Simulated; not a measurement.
# The (001) face of hcp Be (8-atom slab): surface electronic structure, part 2 of 3

How far below the vacuum do the levels of the (001) face of hcp Be (8-atom slab) lie, and where along the normal do they sit?

DFT, PBEsol, plane-wave PAW, scalar-relativistic; PAW set soft_1.

So far, work function, upper face (eV): step 3 (relaxation) 5.43.

## (4) Layer-resolved bands, DOS and potential

This is the main run. States are solved along the surface zone's path and weighed by where they lie along the normal, since photoemission sees the top layers.

The input, input.yaml:

```yaml
crystal:
  lattice:
    - [2.2853, 0.0, 0.0]
    - [-1.14265, 1.9791278553, 0.0]
    - [0.0, 0.0, 26.5447]
  atoms:
    - { symbol: Be, position: [0.3333333333, 0.6666666667, 0.7366975235] }
    - { symbol: Be, position: [0.6666666667, 0.3333333333, 0.6683885793] }
    - { symbol: Be, position: [0.3333333333, 0.6666666667, 0.6010789497] }
    - { symbol: Be, position: [0.6666666667, 0.3333333333, 0.533756268] }
    - { symbol: Be, position: [0.3333333333, 0.6666666667, 0.466243732] }
    - { symbol: Be, position: [0.6666666667, 0.3333333333, 0.3989210503] }
    - { symbol: Be, position: [0.3333333333, 0.6666666667, 0.3316114207] }
    - { symbol: Be, position: [0.6666666667, 0.3333333333, 0.2633024765] }
kpoints:
  mp_grid: { grid: [18, 18, 1] }
scf:
  occupations: { method: fermi_dirac, width: 0.05 }
  n_extra_bands: 8
hamiltonian:
  xc: pbesol
  pseudopotentials: { kind: paw, paw: { folder: soft_1 }, xc_functional: pbe }
output:
  forces: true
  write_potential: true
  volumetric_format: []
  dos:
    projected: true
    de: 0.05
    e_range: [-30, 12]
    method: { smearing: { sigma: 0.15, scheme: gaussian } }
  eigenstates:
    kpoints:
      - [0.33333333, 0.33333333, 0.0]
      - [0.31666667, 0.31666667, 0.0]
      - [0.3, 0.3, 0.0]
      - [0.28333333, 0.28333333, 0.0]
      - [0.26666667, 0.26666667, 0.0]
      - [0.25, 0.25, 0.0]
      # [... 40 more points ...]
      - [0.36666667, 0.26666667, 0.0]
      - [0.35, 0.3, 0.0]
    e_range: [-8.0, 4.0]
    unfold:
      supercell_matrix: [[1, 0, 0], [0, 1, 0], [0, 0, 1]]
      layers:
        axis: 3
        edges: [0.112613, 0.365266, 0.398036, 0.601964, 0.634733, 0.887386]
```

The run is started by

```console
$ dft run input.yaml --threads 4 --pin off --max-ram 14336MiB --backend cpu --events-out ev --progress --plain --runs-dir out
```

Numbers of over 12 decimals in the logs are rounded to 6 here.

The log of the run:

```text
[...]
Crystal: 8 atoms, lattice volume = 120.059 Å³
Basis set: ecut = 420 eV, 2333 PW (Γ), exchange–correlation on 32×32×360 points (8 copies of the dense FFT grid, shifted against one another)
Bands: 16, of which v1, the nominal top of the filled ones, is band 8 counted from 1 (7 counted from 0)
Symmetry: 12 space group operations
[...]
k-points: 37 of 324
[...]
SCF iter   1: F=—  HF=-722.352113 eV  |F-HF|=—  |Δ(HF+E_count)|=         —  Δρ=1.76e-2  dr2=4.40e0  ethr=3.10e-3  ⟨swp⟩=11.8  Hψ=6446  notcnv=0  defer=10
[...]
SCF iter   8: F=-721.676651 eV  HF=-721.676651 eV  |F-HF|=1.62e-8  |Δ(HF+E_count)|=   7.51e-7  Δρ=3.86e-6  dr2=5.03e-8  ethr=6.25e-10  ⟨swp⟩=19.4  Hψ=6154  notcnv=0
SCF 1 converged in 8 iterations: F = -721.676651 eV  dr2 = 5.03e-8
[...]
SCF converged after 8 iterations
Free energy (F): -721.676651 eV
[...]
Internal energy: -721.663002 eV  (E = F + TS)
E sigma→0 (E₀):  -721.669826 eV
Entropy (-TS):   -0.013649 eV (-1.706 meV/atom)
Fermi energy:    1.559924 eV
[...]
--- Forces (eV/Å), atoms counted from 1 ---
  atom   1  Be    -0.00000000    -0.00000000     0.00076373
  atom   2  Be    -0.00000000     0.00000000    -0.00215510
  atom   3  Be    -0.00000000    -0.00000000     0.00164753
  atom   4  Be    -0.00000000     0.00000000    -0.02660980
  atom   5  Be     0.00000000    -0.00000000     0.02660980
  atom   6  Be     0.00000000     0.00000000    -0.00164753
  atom   7  Be    -0.00000000    -0.00000000     0.00215510
  atom   8  Be    -0.00000000     0.00000000    -0.00076373
  max |Σ_I F_I| component: 9.25e-17 eV/Å
--- Band table (eV; the first three rows and the last of 37) ---
  k-point 0: bands = [... 4 lower, -6.0456, -4.7863, -3.4660, -1.0385, -0.8416, 3.9554, 5.5918, 6.5202, ... 4 higher]
  k-point 1: bands = [... 4 lower, -5.9551, -4.6931, -3.3656, -0.9411, -0.7366, 3.9967, 5.6608, 6.6201, ... 4 higher]
  k-point 2: bands = [... 4 lower, -5.6842, -4.4146, -3.0662, -0.6520, -0.4222, 4.1157, 5.8570, 6.9145, ... 4 higher]
  k-point 36: bands = [... 4 lower, 0.7913, 0.7913, 1.0699, 1.1157, 1.1157, 2.1185, 2.4284, 2.4284, ... 4 higher]
```

Elapsed: 8.5 s, on 4 threads of Intel Xeon at 2.50GHz (Skylake/Cascade Lake), shared host; peak memory 0.45 GiB; 23 s of CPU time.

Numbers from this step:

| Item | Value |
| --- | --- |
| zero of energy | Fermi level |
| share of occupied states in no projected shell | 0.357 of the occupied states in the window |
| DOS at the Fermi level | 1.567 states/eV/cell |
| work function, upper face | 5.425 eV |
| work function, lower face | 5.425 eV |

A(k,E), total over k along the path and E. Zero: Fermi level.

Ten even steps from '_' (0.01 eV⁻¹) to '@' (6.61 eV⁻¹), each cell a mean:
```
__..::....__________..::::::..____________--==----------::__
::::::__________________________________......::::::--==::::
....::____..____________________________..____________::--..
++----::::..__________________________..________________--==
--**==____....________________________..________________..--
--==__..____::..____________________..::::______________====
@@==....____..::__________________..::____..__________--::##
##::..__..____::..______________..::______--________--::--%%
--::....__..____--..__________..--______....--..::==::::**--
::::::..__..______--::______::--..____..__..::==--..::**--::
..::__....__..______::======--..______..__::::....==**--::..
__::::......__..________..__________..__....--++**++--::..__
__..::..__..__..__________________..__......::------::::____
____::....__..__..______________..____......::::::::::______
____..::........__..__________....__..__....::::::::________
____..::::..__..____::..__..::..__..__....::::::..__________
______........__..____......____..__......::..______________
______::::......__..__________....__........________________
________::......____::::....::..__..__....::________________
________..::....::______..______::__....::..________________
__________......__::..________::__....::::__________________
__________::......__..::::::..__......::____________________
```
Columns: k along the path (Å⁻¹) from 0 to 4.34; rows upwards: E (eV) from -7.7 to 2.44.

A(k,E), top over k along the path and E. Zero: Fermi level.

Ten even steps from '_' (0.00 eV⁻¹) to '@' (1.54 eV⁻¹), each cell a mean:
```
....--__..____________........____________::::........----..
::--::____..____________________________....__........::==::
::::..____..__________________________....______________----
@@==--::::::__________________________::________________::@@
==%%++____::::______________________....________________..==
==--..::__..--..____________________----::______________##++
@@::......__::==__________________--==____..__________**==%%
::::..__..____----______________::==..____==______..**++--==
::::....__..____++--__________..++..____::::##--==@@++::==::
..::::......____..**==..__..--**::____..__..--%%**::::==::..
__........__..____..++%%##%%**..______..__::......--==--..__
__..--......__________..::..________..__::..::==++==--..____
____::::....__..__________________..__......::------::______
____......__..__..______________..____......::::::::..______
____..--........__..__________....__::__....::....__________
______::::..__::____....__....____::__....::..______________
______........__::____......____........::::________________
______..::........::__________::..__....::..________________
________..::....____::::..::::..__..__::::..________________
__________::::..::____......____::..::..::__________________
__________..::::__::..______..::__::..::..__________________
__________......::__..::::::::__....::..____________________
```
Columns: k along the path (Å⁻¹) from 0 to 4.34; rows upwards: E (eV) from -7.7 to 2.44.

A(k,E), middle over k along the path and E. Zero: Fermi level.

Values in eV⁻¹, 12 rows by 16 columns, each cell a mean:
```
0.33 0.67 0.13 0.02 0.04 0.23 0.45 0.36 0.09 0.03 0.11 1.00 1.36 1.33 1.21 0.33
0.29 0.71 0.23 0.06 0.01 0.01 0.02 0.01 0.01 0.01 0.16 0.09 0.08 0.09 0.54 0.47
0.68 0.62 0.17 0.13 0.01 0.01 0.01 0.01 0.01 0.04 0.22 0.05 0.03 0.03 0.05 0.70
2.10 0.36 0.19 0.14 0.05 0.01 0.00 0.01 0.01 0.15 0.16 0.22 0.02 0.02 0.06 1.28
1.07 0.34 0.27 0.05 0.14 0.03 0.01 0.01 0.10 0.08 0.18 0.35 0.06 0.06 0.38 1.83
0.81 0.38 0.23 0.30 0.03 0.12 0.11 0.13 0.07 0.07 0.29 0.48 0.34 0.63 1.59 0.87
0.41 0.46 0.25 0.30 0.15 0.02 0.03 0.02 0.02 0.35 0.24 0.36 1.38 1.39 0.94 0.28
0.06 0.62 0.33 0.20 0.42 0.10 0.02 0.03 0.35 0.26 0.24 0.42 0.75 0.97 0.53 0.03
0.02 0.48 0.33 0.24 0.21 0.52 0.54 0.57 0.30 0.23 0.31 0.45 0.86 0.43 0.04 0.01
0.01 0.31 0.44 0.31 0.21 0.20 0.12 0.13 0.26 0.23 0.35 0.71 0.11 0.03 0.01 0.01
0.01 0.05 0.70 0.37 0.28 0.17 0.28 0.24 0.20 0.33 0.40 0.45 0.02 0.01 0.01 0.01
0.00 0.01 0.40 0.38 0.32 0.31 0.31 0.32 0.27 0.36 0.68 0.11 0.01 0.01 0.01 0.00
```
Columns: k along the path (Å⁻¹) from 0 to 4.34; rows upwards: E (eV) from -7.7 to 2.44.

Peaks of A(k,E) at the labelled points: for each region the eleven nearest the zero at most, each over 6 % of that point's highest, and the highest may be left out; weight and spread sum the levels within three half widths or 0.3 eV, so near peaks share levels. Peaks of the spectral function, the first 40 of 57 rows:

```tsv
point	weight on	E (eV)	A (1/eV)	weight near the peak	rms spread of levels (eV)
K	total	-2	3.382	1	0
K	total	-1.34	3.915	1	0
K	total	-0.88	9.442	4	0.07
K	total	-0.78	9.701	5	0.153
K	total	-0.46	10.17	3	0.022
K	total	0.56	3.981	1	0
K	total	0.86	6.783	2	0
K	total	1.84	3.324	1	0
K	top	-2	0.24	0.063	0
K	top	-1.34	0.796	0.227	0
K	top	-0.46	3.775	1.212	0.02
K	top	0.56	1.275	0.291	0
K	top	0.86	3.286	1	0
K	top	1.84	0.853	0.252	0
K	middle	-2	2.447	0.742	0
K	middle	-1.34	1.488	0.314	0
K	middle	-0.9	7.555	3.031	0.067
K	middle	0.56	1.249	0.37	0
K	middle	1.84	0.997	0.304	0
Γ	total	-7.6	3.201	1	0
Γ	total	-6.34	3.214	1	0
Γ	total	-5.02	3.205	1	0
Γ	total	-2.58	3.85	2	0.098
Γ	total	-2.42	3.848	2	0.098
Γ	total	2.4	3.181	1	0
Γ	top	-7.6	0.84	0.262	0
Γ	top	-6.34	0.875	0.273	0
Γ	top	-5.02	0.579	0.179	0
Γ	top	-2.58	1.7	0.875	0.098
Γ	top	-2.42	1.664	0.875	0.098
Γ	top	2.4	0.569	0.179	0
Γ	middle	-7.6	1.006	0.314	0
Γ	middle	-6.34	0.876	0.271	0
Γ	middle	-5.02	1.85	0.581	0
Γ	middle	-2.58	0.208	0.122	0.096
Γ	middle	-2.4	0.271	0.122	0.096
Γ	middle	2.4	1.763	0.555	0
M	total	-4.56	3.394	1	0
M	total	-4.08	3.517	1	0
M	total	-3.56	3.616	1	0
```

The DOS has structure finer than the step of the table below, so its rows give means over 0.5 eV, whole bins alone (the curve runs from -12.6 to 4.88 eV). Peaks (eV: height): total -5.33: 2.21, -4.22: 2.71, -3.12: 2.43, -2.42: 2.75, -1.52: 2.58, -1.02: 2.61, 2.88: 3.15; Be 2s -8.43: 1.35, -7.53: 1.35, -7.03: 1.53, -5.92: 1.56, -5.33: 1.87, -4.22: 1.84, 2.17: 1.46; Be 2p* -3.12: 1.26, -2.42: 1.55, -1.02: 1.80, -0.12: 1.46, 0.47: 1.13, 2.88: 2.16.

* holds the states left over by the projection beside any projected weight of its own. DOS against E, zero at the Fermi level; means over each step; values in states/eV/cell:

```tsv
E (eV)	total	Be 2s	Be 2p*
-11.5	0	0	0
-11.0	0.0382	0.0377	4.5e-4
-10.5	0.257	0.254	0.00339
-10.0	0.472	0.465	0.00747
-9.5	0.637	0.624	0.0125
-9.0	0.807	0.787	0.0193
-8.5	1.02	0.990	0.0321
-8.0	0.943	0.907	0.0364
-7.5	1.21	1.15	0.0627
-7.0	1.35	1.26	0.0859
-6.5	1.32	1.20	0.115
-6.0	1.59	1.41	0.183
-5.5	1.55	1.32	0.231
-5.0	1.78	1.41	0.368
-4.5	1.92	1.38	0.537
-4.0	1.97	1.28	0.687
-3.5	1.77	1.00	0.769
-3.0	1.99	0.959	1.03
-2.5	2.21	0.967	1.25
-2.0	2.08	0.863	1.22
-1.5	2.30	0.830	1.47
-1.0	2.24	0.726	1.51
-0.5	1.55	0.461	1.09
0.0	1.41	0.381	1.03
0.5	1.19	0.225	0.967
1.0	0.564	0.0763	0.488
1.5	0.814	0.0960	0.718
2.0	1.91	0.859	1.05
2.5	2.68	0.857	1.82
3.0	2.94	0.829	2.11
3.5	2.25	0.561	1.69
4.0	1.96	0.491	1.47
4.5	2.30	0.486	1.82
```

This run's widths, added to any smearing of the DOS itself: Gaussian 0.1 eV, Lorentzian 0.05 eV plus 0.03 an eV of depth. The intensity by binding energy, zero at the Fermi level; values in % of the maximum within 13 eV:

```tsv
binding energy (eV)	21.2 eV	150 eV	900 eV	1486.7 eV	5414.7 eV
-1	1.05	0.857	0.816	0.813	0.809
0	36.2	21.7	18.8	18.6	18.4
1	87.4	55.6	50.8	50.4	50.0
2	82.9	63.2	58.0	57.6	57.1
3	85.0	72.5	67.5	67.1	66.6
4	82.5	80.9	79.5	79.4	79.3
5	81.0	87.0	88.5	88.6	88.7
6	75.2	84.9	87.9	88.1	88.4
7	65.9	75.9	79.8	80.2	80.5
8	47.9	55.2	59.3	59.6	60.0
9	38.3	43.5	48.4	48.9	49.4
10	22.0	24.3	28.2	28.6	29.0
11	4.35	4.71	5.58	5.66	5.75
12	-	1.23	1.37	1.38	1.40
```

Maxima picked by a test of local sharpness, so broad peaks and shoulders can be missing; peaks within 0.45 eV of a curve's cut are left out. Valence peaks, by row, the first 40 of 60 rows:

```tsv
photon energy (eV)	binding energy (eV)	height (% of the maximum within 13 eV)	main shell	its share (%)
21.2	9	38.46	Be 2s	98.23
21.2	8.4	50.56	Be 2s	97.79
21.2	7.55	58.86	Be 2s	96.72
21.2	6.95	66.58	Be 2s	95.82
21.2	5.95	75.87	Be 2s	92.62
21.2	5.25	87.84	Be 2s	89.55
21.2	4.25	100	Be 2s	79.85
21.2	3.1	90.52	Be 2s	64.7
21.2	2.4	98.72	Be 2s	59.63
21.2	1.5	93.65	Be 2s	52.64
21.2	1.05	89.45	Be 2p*	54.45
21.2	0.15	68.57	Be 2p*	56.76
150	9	43.6	Be 2s	99.84
150	8.4	57.98	Be 2s	99.8
150	7.55	67.4	Be 2s	99.71
150	6.95	76.75	Be 2s	99.63
150	5.95	85.45	Be 2s	99.33
150	5.25	96.14	Be 2s	99.02
150	4.25	100	Be 2s	97.93
150	3.1	78.09	Be 2s	95.8
150	2.4	79.8	Be 2s	94.88
150	1.5	68.96	Be 2s	93.4
150	1.05	56.12	Be 2s	91.1
150	0.2	41.96	Be 2s	90.54
900	9.05	48.63	Be 2s	99.98
900	8.4	63.15	Be 2s	99.98
900	7.55	72.43	Be 2s	99.96
900	6.95	80.6	Be 2s	99.95
900	5.95	88.49	Be 2s	99.92
900	5.3	99.08	Be 2s	99.88
900	4.25	100	Be 2s	99.73
900	3.1	72.07	Be 2s	99.41
900	2.4	72.28	Be 2s	99.27
900	1.5	60.14	Be 2s	99.02
900	1	51.23	Be 2s	98.77
900	0.2	37.12	Be 2s	98.62
1487	9.05	49.07	Be 2s	99.99
1487	8.4	63.6	Be 2s	99.99
1487	7.55	72.86	Be 2s	99.98
1487	6.95	80.91	Be 2s	99.97
```

The planar mean, electrostatic potential oscillates, so the rows of the table below give means over windows of 1.77 Å about each position, cut where the curve ends. Its maxima inside the range that stand out by 2 % of the span (Å: eV): 8.0: -1.04, 9.7: -1.45, 11.5: -1.64, 13.3: -1.65, 15.0: -1.64, 16.8: -1.45, 18.6: -1.04. Its minima: 6.9: -11.1, 8.8: -11.6, 10.6: -11.9, 12.4: -12.1, 14.2: -12.1, 15.9: -11.9, 17.7: -11.6, 19.6: -11.1.

From the Fermi level. Planar mean, electrostatic potential against z; means over each step:

```tsv
z (Å)	planar mean, electrostatic potential (eV)
0.89	5.42
2.66	5.42
4.43	5.32
6.20	-1.62
7.97	-5.87
9.74	-6.40
11.51	-6.62
13.28	-6.65
15.05	-6.62
16.82	-6.40
18.59	-5.87
20.36	-1.57
22.13	5.32
23.90	5.42
25.67	5.42
```

Sums over each group's atoms; left-over states aren't shared out by site. Site centres, by row:

```tsv
group	element	shell	occupied states	centre of occupied part (eV)	centre up to the window's top (eV)
layer 1	Be	2s	1.237	-4.151	-2.659
layer 2	Be	2s	1.317	-5.325	-3.847
layer 3	Be	2s	1.296	-5.708	-4.149
middle	Be	2s	2.574	-5.877	-4.303
other layers	Be	2s	3.85	-5.077	-3.558
```

Recipe: projected DOS times atomic cross section and asymmetry factor (linear light, 30° from the polarisation), occupied states only, Fermi edge at 20 K, a Lorentzian width of 0.05 eV growing by 0.03 eV per eV of binding energy, and a resolution of 0.1 eV. Each atom is damped by exp[−depth/(λ cos θ)], θ = 45° from the normal, λ from the universal curve. Curves are cut 10 eV under the photon energy, above any shell that the free atom's threshold puts out of reach, or at the lower edge of the window: 11.2 eV at 21.2 eV, 12.7 eV at 150 eV, 12.7 eV at 900 eV, 12.7 eV at 1486.7 eV and 12.7 eV at 5414.7 eV. A star in tables and legends marks shells that hold the states left over by the projection (35.7 % of the filled ones), a stand-in for orbitals that the files don't project on. Matrix elements of the solid and inelastic losses aren't modelled, nor non-dipole terms, which matter above 3 keV.

How the area divides among the shells (%):

```tsv
shell	21.2 eV	150 eV	900 eV	1486.7 eV	5414.7 eV
Be 2s	76.1	97.4	99.7	99.8	99.9
Be 2p*	23.9	2.6	0.3	0.2	0.1
```

Cross sections used, in Mb an electron:

```tsv
shell	21.2 eV	150 eV	900 eV	1486.7 eV	5414.7 eV
Be 2s	0.70	0.021	2.0e-4	4.6e-5	8.1e-7
Be 2p*	0.45	0.0015	2.4e-6	3.4e-7	1.7e-9
```

Regions along c: top from 16.8 to 23.6 Å, middle from 10.6 to 16.0 Å.

States with weight above 0.08 nearest the zero at K of the zone, within the window kept, -7.9 to 2.5 eV (levels that the program groups as degenerate share a row):

```tsv
E (eV)	weight, total	weight, top	weight, middle
-2.01	1.00	0.06	0.74
-1.34	1.00	0.23	0.31
-0.91	2.00	0.01	1.95
-0.77	2.00	0.10	1.08
-0.49	1.00	0.34	0.27
-0.44	2.00	0.88	0.02
0.56	1.00	0.29	0.37
0.87	2.00	1.00	0.00
1.84	1.00	0.25	0.30
```

States with weight above 0.08 nearest the zero at Γ of the zone, within the window kept, -7.9 to 2.5 eV (levels that the program groups as degenerate share a row):

```tsv
E (eV)	weight, total	weight, top	weight, middle
-7.61	1.00	0.26	0.31
-6.35	1.00	0.27	0.27
-5.03	1.00	0.18	0.58
-2.60	1.00	0.45	0.05
-2.40	1.00	0.43	0.07
2.40	1.00	0.18	0.56
```

States with weight above 0.08 nearest the zero at M of the zone, within the window kept, -7.9 to 2.5 eV (levels that the program groups as degenerate share a row):

```tsv
E (eV)	weight, total	weight, top	weight, middle
-4.56	1.00	0.05	0.78
-4.08	1.00	0.17	0.41
-3.56	1.00	0.27	0.36
-3.11	1.00	0.20	0.57
-2.85	1.00	0.13	0.56
-2.82	1.00	0.19	0.38
-1.79	1.00	0.48	0.01
-1.79	1.00	0.48	0.01
2.06	1.00	0.10	0.69
2.08	1.00	0.11	0.62
```

The largest force component on a free atom is 0.002 eV/Å, so the atoms are at rest for these settings too. At the Fermi level the DOS is 1.57 states/eV a cell.

[end of part 2 of 3]

[Logs are printed without paths, hosts, clocks, repeated set-up lines and the standing remarks that a program may print on its own settings, such as how far it seeks lower states.]

[Hosts, paths, dates, database ids (printed as entryN), source tags and the programs' standing remarks are cut or masked in the printed files.]

[Maps of the electrostatic potential energy from the program leave out the sawtooth potential of an applied field or a dipole correction, so their vacuum need not be flat; work functions include it.]
